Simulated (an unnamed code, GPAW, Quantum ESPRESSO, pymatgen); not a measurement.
# GePt: is the PBE cell converged?

A determination of GePt (Acta Crystallographica B (24,1968-38,1982) 29 1991 1973; from the Crystallography Open Database) has the symmetry Pnma by its coordinates and, in the standard setting, a = 5.7190 Å, b = 3.6970 Å, c = 6.0840 Å; the temperature isn't stated. Of 1 other database entry left by a screen for date, conditions and known doubts (one for each paper, copies merged, outliers from papers on other subjects dropped), 1 agrees within 0.3 % on the edges; its volume differs by +0.4 %. The paper may order the axes otherwise. The calculations give a static lattice, without the thermal and zero-point expansion that the measured cell holds, so a cell somewhat smaller than measured can be the better one. The base settings aren't converged: a denser mesh moves the PBE edges by up to 0.22 %. Before PBE is judged against this, how far do numerical settings and the program move its result?

Method: plane-wave DFT, scalar-relativistic, without spin-orbit coupling; levels PBE, program as each step says, in the unnamed code.

Most raw output is cut from this account.

### Step 1. Set-up

The structure is orthorhombic, space group Pnma (No. 62). Conventional cell: a = 5.719 Å, b = 3.697 Å, c = 6.084 Å, α = 90.00°, β = 90.00°, γ = 90.00°. Ge has 6 Pt at 2.48 to 2.65 Å nearest. Nearest to Pt lie 6 Ge at 2.48 to 2.65 Å. Farther neighbours are not listed.

### Step 2. PBE, the base run

PBE is the base level; it sets the cell against which the other runs are read. The cutoff is 420 eV.

input.yaml

```yaml
crystal:
  lattice:
    - [5.719, 0.0, 0.0]
    - [0.0, 3.697, 0.0]
    - [0.0, 0.0, 6.084]
  atoms:
    - { symbol: Ge, position: [0.185, 0.25, 0.59] }
    - { symbol: Ge, position: [0.315, 0.75, 0.09] }
    - { symbol: Ge, position: [0.685, 0.25, 0.91] }
    - { symbol: Ge, position: [0.815, 0.75, 0.41] }
    - { symbol: Pt, position: [0.9995, 0.25, 0.1908] }
    - { symbol: Pt, position: [0.5005, 0.75, 0.6908] }
    - { symbol: Pt, position: [0.4995, 0.25, 0.3092] }
    - { symbol: Pt, position: [0.0005, 0.75, 0.8092] }
kpoints:
  mp_grid: { grid: [6, 9, 6] }
scf:
  occupations: { method: fermi_dirac, width: 0.05 }
hamiltonian:
  xc: pbe
  pseudopotentials: { kind: paw, paw: { folder: soft_1 } }
relax:
  f_tol: 0.01
  max_steps: 60
  cell: { stress_tol: 0.02 }
output:
  forces: true
  stress: true
  write_density: true
  write_potential: true
  elf: true
  volumetric_format: npy
```

On the command line:

```bash
$ dft run input.yaml --threads 4 --pin off --max-ram 16384MiB --backend cpu --events-out ev --progress --plain --runs-dir out
```

It took 2.1 min on 4 threads of Arm Neoverse V1, shared host; peak memory 1 GiB.

Step by step:

```csv
step,energy less that of the first step (eV),largest force component (eV/Å),pressure (GPa),volume (Å³)
1,0.0000,0.0804,8.34,128.63
2,-0.0730,0.0885,-4.46,140.02
3,-0.1530,0.0329,-0.48,135.62
4,-0.1546,0.0130,0.09,135.02
5,-0.1546,0.0092,0.00,135.06
6*,-0.1576,0.0092,-0.01,135.06
7,-0.1577,0.0004,0.00,135.06
8*,-0.1577,0.0004,0.00,135.06
```

Relaxation steps marked * repeat the geometry before them on a plane-wave basis chosen anew for their cell, so energy and pressure can jump there.

Forces are held to the 8 operations that the run works with; a distortion that breaks them can't arise in this run.

```csv
"conventional cell, symmetrised",before,after,change
a (Å),5.719,5.824,+1.8 %
b (Å),3.697,3.749,+1.4 %
c (Å),6.084,6.185,+1.7 %
volume (Å³/atom),16.08,16.88,+5.0 %
```

The atoms that moved most (Å, as changes of fractional coordinates times the final cell):

```csv
atom,dx,dy,dz,length
Ge1,0.010,0.000,-0.012,0.016
Ge2,-0.010,0.000,-0.012,0.016
Ge4,-0.010,0.000,0.012,0.016
Ge3,0.010,0.000,0.012,0.016
Pt7,-0.010,0.000,-0.012,0.015
Pt6,0.010,0.000,0.012,0.015
Pt8,0.010,0.000,-0.012,0.015
Pt5,-0.010,0.000,0.012,0.015
```

Final coordinates:

```xyz
8
Lattice="5.8242 0.0000 0.0000 0.0000 3.7490 0.0000 0.0000 0.0000 6.1852" Properties=species:S:1:pos:R:3 pbc="T T T"
Ge    1.0874    0.9373    3.6371
Ge    1.8247    2.8118    0.5445
Ge    3.9995    0.9373    5.6408
Ge    4.7368    2.8118    2.5482
Pt    5.8117    0.9373    1.1920
Pt    2.9246    2.8118    4.2846
Pt    2.8996    0.9373    1.9006
Pt    0.0125    2.8118    4.9932
```

Conventional cell: a = 5.8242 Å (+1.84 %), b = 3.7490 Å (+1.41 %), c = 6.1852 Å (+1.66 %); volume 16.882 Å³ an atom.

PBE: volume error +5.0 %.

### Step 3. PBE, k-mesh 4×7×4

This run takes the base input with another k-mesh, to see whether the cell has converged in Brillouin-zone sampling.

input.yaml: that of step 2 with these lines changed.

```diff
@@ -15,3 +15,3 @@
 kpoints:
-  mp_grid: { grid: [6, 9, 6] }
+  mp_grid: { grid: [4, 7, 4] }
 scf:
@@ -28,5 +28 @@
   stress: true
-  write_density: true
-  write_potential: true
-  elf: true
-  volumetric_format: npy
```

The job ended after 46 s (4 threads; peak memory 0.78 GiB).

Conventional cell: a = 5.8289 Å (+1.92 %), b = 3.7520 Å (+1.49 %), c = 6.1755 Å (+1.50 %); volume 16.882 Å³ an atom.

PBE, k-mesh 4×7×4: volume error +5.0 %, against +5.0 % for PBE; the edges move by 0.16 % at most.

### Step 4. PBE, cutoff 600 eV

This run takes the base input with another plane-wave cutoff. Stress converges more slowly with the basis than energy does, so cells feel a low cutoff first.

input.yaml: that of step 3 with these lines changed.

```diff
@@ -15,3 +15,3 @@
 kpoints:
-  mp_grid: { grid: [4, 7, 4] }
+  mp_grid: { grid: [6, 9, 6] }
 scf:
@@ -28 +28,3 @@
   stress: true
+basis:
+  ecutwfc: 600
```

The job ended after 1.7 min (4 threads; peak memory 1.4 GiB; 6.6 min of CPU time).

Conventional cell: a = 5.8244 Å (+1.84 %), b = 3.7481 Å (+1.38 %), c = 6.1852 Å (+1.66 %); volume 16.878 Å³ an atom.

PBE, cutoff 600 eV: volume error +5.0 %, against +5.0 % for PBE; the edges move by 0.02 % at most.

### Step 5. PBE, k-mesh 8×12×8

input.yaml: that of step 4 with these lines changed.

```diff
@@ -15,3 +15,3 @@
 kpoints:
-  mp_grid: { grid: [6, 9, 6] }
+  mp_grid: { grid: [8, 12, 8] }
 scf:
@@ -28,3 +28 @@
   stress: true
-basis:
-  ecutwfc: 600
```

It took 3 min on 4 threads; peak memory 1.5 GiB.

Conventional cell: a = 5.8193 Å (+1.75 %), b = 3.7573 Å (+1.63 %), c = 6.1754 Å (+1.50 %); volume 16.878 Å³ an atom.

PBE, k-mesh 8×12×8: volume error +5.0 %, against +5.0 % for PBE; the edges move by 0.22 % at most.

### Step 6. PBE, norm-conserving

Norm-conserving potentials replace PAW as a check on the core treatment; they need a much higher cutoff.

input.yaml: that of step 5 with these lines changed.

```diff
@@ -15,3 +15,3 @@
 kpoints:
-  mp_grid: { grid: [8, 12, 8] }
+  mp_grid: { grid: [6, 9, 6] }
 scf:
@@ -20,3 +20,3 @@
   xc: pbe
-  pseudopotentials: { kind: paw, paw: { folder: soft_1 } }
+  pseudopotentials: { kind: nc }
 relax:
```

The job ended after 4.8 min (4 threads; peak memory 2.5 GiB; 19 min of CPU time).

Conventional cell: a = 5.8255 Å (+1.86 %), b = 3.7498 Å (+1.43 %), c = 6.1869 Å (+1.69 %); volume 16.894 Å³ an atom.

PBE, norm-conserving: volume error +5.1 %, against +5.0 % for PBE; the edges move by 0.03 % at most.

### Step 7. PBE (QE, GBRV)

Another program, Quantum ESPRESSO, with other potentials tests how much of the PBE result belongs to the implementation.

pw.in

```
&control
  calculation = 'vc-relax'
  pseudo_dir = './'
  outdir = './tmp'
  disk_io = 'none'
  tstress = .true.
  tprnfor = .true.
  forc_conv_thr = 3.89e-04
  etot_conv_thr = 1.0e-4
  nstep = 60
/
&system
  ibrav = 0
  nat = 8
  ntyp = 2
  ecutwfc = 40
  ecutrho = 240
  occupations = 'smearing'
  smearing = 'fd'
  degauss = 0.00367
/
&electrons
  conv_thr = 4.0e-08
  mixing_beta = 0.4
  electron_maxstep = 120
/
&ions
/
&cell
  press_conv_thr = 0.15
/
ATOMIC_SPECIES
  Ge 72.630 ge_pbe_v1.4.uspp.F.UPF
  Pt 195.084 pt_pbe_v1.4.uspp.F.UPF
CELL_PARAMETERS angstrom
  5.71900000 0.00000000 0.00000000
  0.00000000 3.69700000 0.00000000
  0.00000000 0.00000000 6.08400000
ATOMIC_POSITIONS crystal
  Ge 0.18500000 0.25000000 0.59000000
  Ge 0.31500000 0.75000000 0.09000000
  Ge 0.68500000 0.25000000 0.91000000
  Ge 0.81500000 0.75000000 0.41000000
  Pt 0.99950000 0.25000000 0.19080000
  Pt 0.50050000 0.75000000 0.69080000
  Pt 0.49950000 0.25000000 0.30920000
  Pt 0.00050000 0.75000000 0.80920000
K_POINTS automatic
  6 9 6 0 0 0
```

On the command line:

```bash
$ OMP_NUM_THREADS=1 mpirun -n 4 pw.x -nk 4 -in pw.in > pw.x.log
```

Conventional cell: a = 5.8152 Å (+1.68 %), b = 3.7429 Å (+1.24 %), c = 6.1744 Å (+1.49 %); volume 16.798 Å³ an atom.

PBE (QE, GBRV): volume error +4.5 %, against +5.0 % for PBE; the edges move by 0.18 % at most.

### Step 8. All runs together

```csv
run,Δa (%),Δb (%),Δc (%),ΔV (%),largest atom shift from the start (Å),wall time
PBE,+1.84,+1.41,+1.66,+5.0,0.016,2.1 min
"PBE, k-mesh 4×7×4",+1.92,+1.49,+1.50,+5.0,0.019,46 s
"PBE, cutoff 600 eV",+1.84,+1.38,+1.66,+5.0,0.017,1.7 min
"PBE, k-mesh 8×12×8",+1.75,+1.63,+1.50,+5.0,0.014,3 min
"PBE, norm-conserving",+1.86,+1.43,+1.69,+5.1,0.016,4.8 min
"PBE (QE, GBRV)",+1.68,+1.24,+1.49,+4.5,0.014,–
```

Shifts are changes of fractional coordinates times the final cell. The unnamed code times are on 4 threads of Arm Neoverse V1, shared host.

### Step 9. What came out

```json
{
 "measured volume": "16.079 Å³ an atom",
 "PBE, base settings": "16.882 Å³ an atom (+5.0 %)",
 "range over the runs of the table": "+4.5 to +5.1 %"
}
```

In words: Among the runs of the table, settings and programs move the PBE volume by 0.5 points at most (PBE (QE, GBRV)) and single edges by 0.22 %, against a volume error of +5.0 % in the base run. A denser mesh and a higher cutoff move no edge by more than 0.23 %, so the base run isn't converged beyond that, and a plateau wasn't shown. Across programs and their potentials the volume differs by -0.5 points (PBE (QE, GBRV)); their own cutoffs and meshes weren't tested, so this compares set-ups and not programs. Thermal and zero-point motion add to the measured volume, from a few tenths of a percent in stiff or open networks to a few percent in soft salts, soft metals and crystals of the lightest elements. A static lattice lacks it, so the fair target lies below the measured volume, by an amount that wasn't calculated. The other entries differ from the reference by up to 0.4 % in volume. No run shown here has spin-orbit coupling, which can matter for elements this heavy. The series held 19 more runs that this account leaves out, of which 6 used unsound settings on purpose and 1 other didn't finish. Their results may lie outside the ranges given here.

[Logs are printed without paths, hosts, clocks, repeated set-up lines and the standing remarks that a program may print on its own settings, such as how far it seeks lower states.]

[Hosts, paths, dates, database ids (printed as entryN), source tags and the programs' standing remarks are cut or masked in the printed files.]

[Quantum ESPRESSO's closing line is left out.]

[This study's Quantum ESPRESSO runs used version 7.5.]
